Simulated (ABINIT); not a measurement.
# LiF (Griceite): making up for missing bands, part 2 of 2

Wanted: gap and time of LiF (Griceite) with truncated and completed band sums.

ABINIT 10.8.3.22 (patched build); PBE and many-body steps on it, plane waves. Known limits of the many-body steps: not at the basis limit.

So far. Step 3 (Screening, 6×6×6 mesh, 27 bands, screening to 152.4 eV): Local fields lower ε∞ by 5 %. Step 4 (27 bands): The gap on the mesh goes from 9.11 eV to 13.19 eV, a correction of +4.08 eV.

## Step 6: 13 bands

This step: G0W0 on PBE, plane waves, norm-conserving pseudopotentials.

File run.abi:

```
acell 3*1.0 Angstrom
rprim 
  0.000000000000 2.014000000000 2.014000000000
  2.014000000000 0.000000000000 2.014000000000
  2.014000000000 2.014000000000 -0.000000000000
ntypat 2
znucl 3 9
natom 2
typat 1 2
xred 
  0.000000000000 0.000000000000 0.000000000000
  0.500000000000 0.500000000000 0.500000000000
pp_dirpath "pseudos"
pseudos "Li.upf, F.upf"
ecut 36
ngkpt 6 6 6
nshiftk 1
shiftk 0 0 0
kptopt 1
chksymbreak 0
istwfk *1
occopt 1
irdwfk 1
optdriver 4
nband 13
gwcalctyp 0
ecutsigx 36
symsigma 1
nkptgw 1
kptgw 
  0.0000000000 0.0000000000 0.0000000000
bdgw 
  3 9
ecuteps 5.6
irdscr 1
ppmodel 1
indata_prefix "in"
outdata_prefix "out"
tmpdata_prefix "tmp"
```

Run with:

```
> abinit run.abi > log
```

Numbers of over 12 decimals in the logs are rounded to 6 here.

The program printed:

```text
.Version 10.8.3.22 of ABINIT. v10.8.2 released Aug 2026.

 Symmetries : space group Fm -3 m (#225); Bravais cF (face-center cubic)
[... echo of the input left out ...]
== DATASET  1 ==================================================================
-   mpi_nproc: 1, omp_nthreads: -1 (-1 if OMP is not activated)

--- !DatasetInfo
iteration_state: {dtset: 1, }
dimensions: {natom: 2, nkpt: 16, mband: 13, nsppol: 1, nspinor: 1, nspden: 1, mpw: 1158, }
cutoff_energies: {ecut:  36.0, pawecutdg:  -1.0, }
electrons: {nelect:   1.00000000E+01, charge:   0.00000000E+00, occopt:   1.00000000E+00, tsmear:   1.00000000E-02, }

 SIGMA: Calculation of the GW corrections

 Based on a program developped by R.W. Godby, V. Olevano, G. Onida, and L. Reining.
 Incorporated in ABINIT by V. Olevano, G.-M. Rignanese, and M. Torrent.
.Using double precision arithmetic ; gwpc =  8

[... cell and pseudopotentials left out ...]
--------------------------------------------------------------------------------

 ==== K-mesh for the wavefunctions ====
 Number of points in the irreducible wedge :    16
[... list of points left out ...]
 Together with 48 symmetry operations and time-reversal symmetry
 yields   216 points in the full Brillouin Zone.

 ==== Q-mesh for screening function ====
 Number of points in the irreducible wedge :    16
[... list of points left out ...]
 Together with 48 symmetry operations and time-reversal symmetry
 yields   216 points in the full Brillouin Zone.

 vcoul_init : cutoff-mode = AUXILIARY_FUNCTION
 q-points for optical limit:   1
     1)      0.000010    0.000020    0.000030
 setmesh: FFT mesh size selected  =    30x   30x   30
          total number of points  =        27000

 Number of electrons calculated from density =   10.0000; Expected =   10.0000
[...]
number of q-points in BZ                          216
 number of frequencies for dSigma/dE                 9
 frequency step for dSigma/dE [eV]                0.25
 number of omega for Sigma on real axis              0
 max omega for Sigma on real axis  [eV]           0.00
 zcut for avoiding poles [eV]                     0.10

 EPSILON^-1 parameters (SCR file):
 dimension of the eps^-1 matrix on file             65
 dimension of the eps^-1 matrix used                65
 number of plane-waves for wavefunctions          1139
 number of bands                                    13
 number of q-points in IBZ                          16
 number of frequencies                               2
 number of real frequencies                          1
 number of imag frequencies                          1

 matrix elements of self-energy operator (all in [eV])

 Perturbative Calculation

--- !SelfEnergy_ee
iteration_state: {dtset: 1, }
kpoint     : [   0.000,    0.000,    0.000, ]
spin       : 1
KS_gap     :    9.115
QP_gap     :   13.479
Delta_QP_KS:    4.365
data: !SigmaeeData |
     Band     E0 <VxcDFT>   SigX SigC(E0)      Z dSigC/dE  Sig(E)    E-E0       E
        3  -0.974 -23.053 -30.724   5.019   0.827  -0.210 -25.245  -2.192  -3.166
        4  -0.974 -23.053 -30.724   5.019   0.827  -0.210 -25.245  -2.192  -3.166
        5  -0.974 -23.053 -30.724   5.019   0.827  -0.210 -25.245  -2.192  -3.166
        6   8.141 -11.451  -6.592  -2.431   0.895  -0.117  -9.277   2.173  10.314
        7  23.017 -10.011  -3.078  -2.981   0.879  -0.138  -6.538   3.473  26.490
        8  23.017 -10.011  -3.078  -2.981   0.879  -0.138  -6.538   3.473  26.490
        9  23.017 -10.011  -3.078  -2.981   0.879  -0.138  -6.538   3.473  26.490

== END DATASET(S) ==============================================================
================================================================================

 -outvars: echo values of variables after computation  --------
           etotal      0.0000000000E+00
            nband          13
             nkpt          16
          spgroup         225
 [... the other variables as echoed above ...]

 Calculation completed.
```

It took 2.3 s on 1 MPI rank of Arm Neoverse V1, shared host; peak memory 0.12 GiB.

Numbers from this step:

- G0W0 gap on the points computed: 13.48 eV
- starting gap on the mesh: 9.114 eV
- k of the valence top: 0, 0, 0
- k of the conduction bottom: 0, 0, 0
- Z at the valence top: 0.827
- Z at the conduction bottom: 0.895
- least direct G0W0 gap on the computed points: 13.48 eV

Against G0W0 in ABINIT (6×6×6 mesh, 27 bands, screening to 152.4 eV, Godby-Needs plasmon pole), the gap moves by +0.288 eV.

## Step 7: Screening, 6×6×6 mesh, 13 bands, screening to 152.4 eV

This step: RPA screening on PBE, plane waves, norm-conserving pseudopotentials.

Changes to run.abi since step 6:

```diff
@@ -23,15 +23,10 @@
 irdwfk 1
-optdriver 4
+optdriver 3
 nband 13
-gwcalctyp 0
-ecutsigx 36
-symsigma 1
-nkptgw 1
-kptgw 
-  0.0000000000 0.0000000000 0.0000000000
-bdgw 
-  3 9
 ecuteps 5.6
-irdscr 1
-ppmodel 1
+inclvkb 2
+awtr 1
+symchi 1
+gwcomp 1
+gwencomp 1.5
 indata_prefix "in"
```

Run with:

```
> abinit run.abi > log
```

The program printed:

```text
.Version 10.8.3.22 of ABINIT. v10.8.2 released Aug 2026.

 Symmetries : space group Fm -3 m (#225); Bravais cF (face-center cubic)
[... echo of the input left out ...]
== DATASET  1 ==================================================================
-   mpi_nproc: 1, omp_nthreads: -1 (-1 if OMP is not activated)

--- !DatasetInfo
iteration_state: {dtset: 1, }
dimensions: {natom: 2, nkpt: 16, mband: 13, nsppol: 1, nspinor: 1, nspden: 1, mpw: 1158, }
cutoff_energies: {ecut:  36.0, pawecutdg:  -1.0, }
[...]
--------------------------------------------------------------------------------
[... chi0 elements left out ...]
 For q-point:  0.000010 0.000020 0.000030
  dielectric constant =   1.9292
  dielectric constant without local fields =   1.9856

  Average fulfillment of the sum rule on Im[epsilon] for q-point    1 :     91.58  [%]
[... wings left out ...]
  q-point number  2        q = ( 0.166667, 0.000000, 0.000000) [r.l.u.]
--------------------------------------------------------------------------------
[... chi0 elements left out ...]
  Average fulfillment of the sum rule on Im[epsilon] for q-point    2 :    106.94  [%]

 [... 14 further q-points ...]
```

Wall time 26 s (1 MPI rank); peak memory 0.13 GiB.

This step gave:

* ε∞ with local fields, on this mesh, along the program's q direction: 1.929
* the same without local fields: 1.986
* plasma frequency: 29.05 eV
* plane waves in the screening matrix: 65

## Step 8: 13 bands, completed

This step: G0W0 on PBE, plane waves, norm-conserving pseudopotentials.

Changes to run.abi since step 7:

```diff
@@ -23,8 +23,15 @@
 irdwfk 1
-optdriver 3
+optdriver 4
 nband 13
+gwcalctyp 0
+ecutsigx 36
+symsigma 1
+nkptgw 1
+kptgw 
+  0.0000000000 0.0000000000 0.0000000000
+bdgw 
+  3 9
 ecuteps 5.6
-inclvkb 2
-awtr 1
-symchi 1
+irdscr 1
+ppmodel 1
 gwcomp 1
```

Run with:

```
> abinit run.abi > log
```

The program printed:

```text
.Version 10.8.3.22 of ABINIT. v10.8.2 released Aug 2026.

 Symmetries : space group Fm -3 m (#225); Bravais cF (face-center cubic)
[... echo of the input left out ...]
== DATASET  1 ==================================================================
-   mpi_nproc: 1, omp_nthreads: -1 (-1 if OMP is not activated)

--- !DatasetInfo
iteration_state: {dtset: 1, }
dimensions: {natom: 2, nkpt: 16, mband: 13, nsppol: 1, nspinor: 1, nspden: 1, mpw: 1158, }
cutoff_energies: {ecut:  36.0, pawecutdg:  -1.0, }
[...]
7  23.017 -10.011  -3.078  -4.016   0.888  -0.126  -7.421   2.590  25.607
        8  23.017 -10.011  -3.078  -4.016   0.888  -0.126  -7.421   2.590  25.607
        9  23.017 -10.011  -3.078  -4.016   0.888  -0.126  -7.421   2.590  25.607

== END DATASET(S) ==============================================================
================================================================================

 -outvars: echo values of variables after computation  --------
           etotal      0.0000000000E+00
            nband          13
             nkpt          16
          spgroup         225
 [... the other variables as echoed above ...]

 Calculation completed.
```

The job ended after 2.3 s (1 MPI rank; peak memory 0.12 GiB).

Numbers from this step:

```
G0W0 gap on the points computed              : 13.52 eV
starting gap on the mesh                     : 9.114 eV
k of the valence top                         : 0, 0, 0
k of the conduction bottom                   : 0, 0, 0
least direct G0W0 gap on the computed points : 13.52 eV
```

Against G0W0 in ABINIT (6×6×6 mesh, 27 bands, screening to 152.4 eV, Godby-Needs plasmon pole), the gap moves by +0.331 eV.

## Step 9: Screening, 6×6×6 mesh, 13 bands, screening to 152.4 eV

This step: RPA screening on PBE, plane waves, norm-conserving pseudopotentials.

Changes to run.abi since step 8:

```diff
@@ -23,17 +23,8 @@
 irdwfk 1
-optdriver 4
+optdriver 3
 nband 13
-gwcalctyp 0
-ecutsigx 36
-symsigma 1
-nkptgw 1
-kptgw 
-  0.0000000000 0.0000000000 0.0000000000
-bdgw 
-  3 9
 ecuteps 5.6
-irdscr 1
-ppmodel 1
-gwcomp 1
-gwencomp 1.5
+inclvkb 2
+awtr 1
+symchi 1
 indata_prefix "in"
```

Run with:

```
> abinit run.abi > log
```

The program printed:

```text
.Version 10.8.3.22 of ABINIT. v10.8.2 released Aug 2026.

 Symmetries : space group Fm -3 m (#225); Bravais cF (face-center cubic)
[... echo of the input left out ...]
== DATASET  1 ==================================================================
-   mpi_nproc: 1, omp_nthreads: -1 (-1 if OMP is not activated)

--- !DatasetInfo
iteration_state: {dtset: 1, }
dimensions: {natom: 2, nkpt: 16, mband: 13, nsppol: 1, nspinor: 1, nspden: 1, mpw: 1158, }
cutoff_energies: {ecut:  36.0, pawecutdg:  -1.0, }
[...]
--------------------------------------------------------------------------------
[... chi0 elements left out ...]
 For q-point:  0.000010 0.000020 0.000030
  dielectric constant =   1.9254
  dielectric constant without local fields =   1.9856

  Average fulfillment of the sum rule on Im[epsilon] for q-point    1 :     14.25  [%]
[... wings left out ...]
  q-point number  2        q = ( 0.166667, 0.000000, 0.000000) [r.l.u.]
--------------------------------------------------------------------------------
[... chi0 elements left out ...]
  Average fulfillment of the sum rule on Im[epsilon] for q-point    2 :     42.07  [%]

 [... 14 further q-points ...]
```

Wall time 11 s (1 MPI rank); peak memory 0.12 GiB.

Numbers from this step:

| Item | Value |
| --- | --- |
| ε∞ with local fields, on this mesh, along the program's q direction | 1.925 |
| the same without local fields | 1.986 |
| plasma frequency | 29.05 eV |
| plane waves in the screening matrix | 65 |

## Step 10: 13 bands

This step: G0W0 on PBE, plane waves, norm-conserving pseudopotentials.

Changes to run.abi since step 9:

```diff
@@ -23,8 +23,15 @@
 irdwfk 1
-optdriver 3
+optdriver 4
 nband 13
+gwcalctyp 0
+ecutsigx 36
+symsigma 1
+nkptgw 1
+kptgw 
+  0.0000000000 0.0000000000 0.0000000000
+bdgw 
+  3 9
 ecuteps 5.6
-inclvkb 2
-awtr 1
-symchi 1
+irdscr 1
+ppmodel 1
 indata_prefix "in"
```

Run with:

```
> abinit run.abi > log
```

The program printed:

```text
.Version 10.8.3.22 of ABINIT. v10.8.2 released Aug 2026.

 Symmetries : space group Fm -3 m (#225); Bravais cF (face-center cubic)
[... echo of the input left out ...]
== DATASET  1 ==================================================================
-   mpi_nproc: 1, omp_nthreads: -1 (-1 if OMP is not activated)

--- !DatasetInfo
iteration_state: {dtset: 1, }
dimensions: {natom: 2, nkpt: 16, mband: 13, nsppol: 1, nspinor: 1, nspden: 1, mpw: 1158, }
cutoff_energies: {ecut:  36.0, pawecutdg:  -1.0, }
[...]
7  23.017 -10.011  -3.078  -2.981   0.879  -0.138  -6.538   3.473  26.490
        8  23.017 -10.011  -3.078  -2.981   0.879  -0.138  -6.538   3.473  26.490
        9  23.017 -10.011  -3.078  -2.981   0.879  -0.138  -6.538   3.473  26.490

== END DATASET(S) ==============================================================
================================================================================

 -outvars: echo values of variables after computation  --------
           etotal      0.0000000000E+00
            nband          13
             nkpt          16
          spgroup         225
 [... the other variables as echoed above ...]

 Calculation completed.
```

Run time: 2.3 s. Hardware: 1 MPI rank; peak memory 0.12 GiB.

Numbers from this step:

```
G0W0 gap on the points computed              : 13.48 eV
starting gap on the mesh                     : 9.114 eV
k of the valence top                         : 0, 0, 0
k of the conduction bottom                   : 0, 0, 0
least direct G0W0 gap on the computed points : 13.48 eV
```

Against G0W0 in ABINIT (6×6×6 mesh, 27 bands, screening to 152.4 eV, Godby-Needs plasmon pole), the gap moves by +0.288 eV.

## Step 11: Screening, 6×6×6 mesh, 13 bands, screening to 152.4 eV

This step: RPA screening on PBE, plane waves, norm-conserving pseudopotentials.

Changes to run.abi since step 10:

```diff
@@ -23,15 +23,10 @@
 irdwfk 1
-optdriver 4
+optdriver 3
 nband 13
-gwcalctyp 0
-ecutsigx 36
-symsigma 1
-nkptgw 1
-kptgw 
-  0.0000000000 0.0000000000 0.0000000000
-bdgw 
-  3 9
 ecuteps 5.6
-irdscr 1
-ppmodel 1
+inclvkb 2
+awtr 1
+symchi 1
+gwcomp 1
+gwencomp 1.5
 indata_prefix "in"
```

Run with:

```
> abinit run.abi > log
```

The program printed:

```text
.Version 10.8.3.22 of ABINIT. v10.8.2 released Aug 2026.

 Symmetries : space group Fm -3 m (#225); Bravais cF (face-center cubic)
[... echo of the input left out ...]
== DATASET  1 ==================================================================
-   mpi_nproc: 1, omp_nthreads: -1 (-1 if OMP is not activated)

--- !DatasetInfo
iteration_state: {dtset: 1, }
dimensions: {natom: 2, nkpt: 16, mband: 13, nsppol: 1, nspinor: 1, nspden: 1, mpw: 1158, }
cutoff_energies: {ecut:  36.0, pawecutdg:  -1.0, }
[...]
--------------------------------------------------------------------------------
[... chi0 elements left out ...]
 For q-point:  0.000010 0.000020 0.000030
  dielectric constant =   1.9292
  dielectric constant without local fields =   1.9856

  Average fulfillment of the sum rule on Im[epsilon] for q-point    1 :     91.58  [%]
[... wings left out ...]
  q-point number  2        q = ( 0.166667, 0.000000, 0.000000) [r.l.u.]
--------------------------------------------------------------------------------
[... chi0 elements left out ...]
  Average fulfillment of the sum rule on Im[epsilon] for q-point    2 :    106.94  [%]

 [... 14 further q-points ...]
```

It took 26 s on 1 MPI rank; peak memory 0.13 GiB.

Numbers from this step:

```
ε∞ with local fields, on this mesh, along the program's q direction : 1.929
the same without local fields                                       : 1.986
plasma frequency                                                    : 29.05 eV
plane waves in the screening matrix                                 : 65
```

## Step 12: 13 bands, completed

This step: G0W0 on PBE, plane waves, norm-conserving pseudopotentials.

Changes to run.abi since step 11:

```diff
@@ -23,8 +23,15 @@
 irdwfk 1
-optdriver 3
+optdriver 4
 nband 13
+gwcalctyp 0
+ecutsigx 36
+symsigma 1
+nkptgw 1
+kptgw 
+  0.0000000000 0.0000000000 0.0000000000
+bdgw 
+  3 9
 ecuteps 5.6
-inclvkb 2
-awtr 1
-symchi 1
+irdscr 1
+ppmodel 1
 gwcomp 1
```

Run with:

```
> abinit run.abi > log
```

The program printed:

```text
.Version 10.8.3.22 of ABINIT. v10.8.2 released Aug 2026.

 Symmetries : space group Fm -3 m (#225); Bravais cF (face-center cubic)
[... echo of the input left out ...]
== DATASET  1 ==================================================================
-   mpi_nproc: 1, omp_nthreads: -1 (-1 if OMP is not activated)

--- !DatasetInfo
iteration_state: {dtset: 1, }
dimensions: {natom: 2, nkpt: 16, mband: 13, nsppol: 1, nspinor: 1, nspden: 1, mpw: 1158, }
cutoff_energies: {ecut:  36.0, pawecutdg:  -1.0, }
[...]
7  23.017 -10.011  -3.078  -4.016   0.888  -0.126  -7.421   2.590  25.607
        8  23.017 -10.011  -3.078  -4.016   0.888  -0.126  -7.421   2.590  25.607
        9  23.017 -10.011  -3.078  -4.016   0.888  -0.126  -7.421   2.590  25.607

== END DATASET(S) ==============================================================
================================================================================

 -outvars: echo values of variables after computation  --------
           etotal      0.0000000000E+00
            nband          13
             nkpt          16
          spgroup         225
 [... the other variables as echoed above ...]

 Calculation completed.
```

Run time: 2.3 s. Hardware: 1 MPI rank; peak memory 0.12 GiB.

Numbers from this step:

```
G0W0 gap on the points computed              : 13.52 eV
starting gap on the mesh                     : 9.114 eV
k of the valence top                         : 0, 0, 0
k of the conduction bottom                   : 0, 0, 0
least direct G0W0 gap on the computed points : 13.52 eV
```

Against G0W0 in ABINIT (6×6×6 mesh, 27 bands, screening to 152.4 eV, Godby-Needs plasmon pole), the gap moves by +0.331 eV.

## Step 13: Side by side

Times are wall times on 1 MPI rank of Arm Neoverse V1, shared host, good to a factor of about two. A run's time includes the screening step that it read.

```csv
run,mesh,bands,screening cutoff (eV),DFT gap (eV),gap on the mesh (eV),direct (eV),ε∞ used,time
27 bands,6×6×6,27,152.4,9.114,13.192,13.192,1.97,29 s
13 bands,6×6×6,13,152.4,9.114,13.480,13.480,1.93,13 s
"13 bands, completed",6×6×6,13,152.4,9.114,13.523,13.523,1.93,28 s
13 bands,6×6×6,13,152.4,9.114,13.480,13.480,1.93,13 s
"13 bands, completed",6×6×6,13,152.4,9.114,13.523,13.523,1.93,28 s
```

## Step 14: Summary of results

```
27 bands            : 13.192 eV
13 bands            : 13.480 eV
13 bands, completed : 13.523 eV
13 bands            : 13.480 eV
13 bands, completed : 13.523 eV
```

13 bands: +0.288 eV against 27 bands. 13 bands, completed: +0.331 eV against 27 bands. The row with most bands is itself short of the limit, so it is no exact reference, and agreement of a truncated run with it can be a cancellation between the edges. In the G0W0 runs levels were corrected at 1 k point alone, so a gap called «on the mesh» is the least over those, and an edge elsewhere would be missed.

[Paths, hosts, dates, memory and timing lines, banners, echoed tables and standing remarks are left out of the program output.]

[Logs are printed without paths, hosts, clocks, repeated set-up lines and the standing remarks that a program may print on its own settings, such as how far it seeks lower states.]

[Runs of the session that timed out or met a known fault of the program may be left out.]

[Hosts, paths, dates, database ids (printed as entryN), source tags and the programs' standing remarks are cut or masked in the printed files.]

[G0W0 gaps are taken among the corrected bands and points alone; a level outside them can change the order at an edge.]

[Where the unnamed code stands beside ABINIT at settings called matched, ABINIT's density can come from a denser mesh and the files from another edition; pairs whose starting gaps differed by over 0.03 eV were left out, so agreement reads better than it is.]
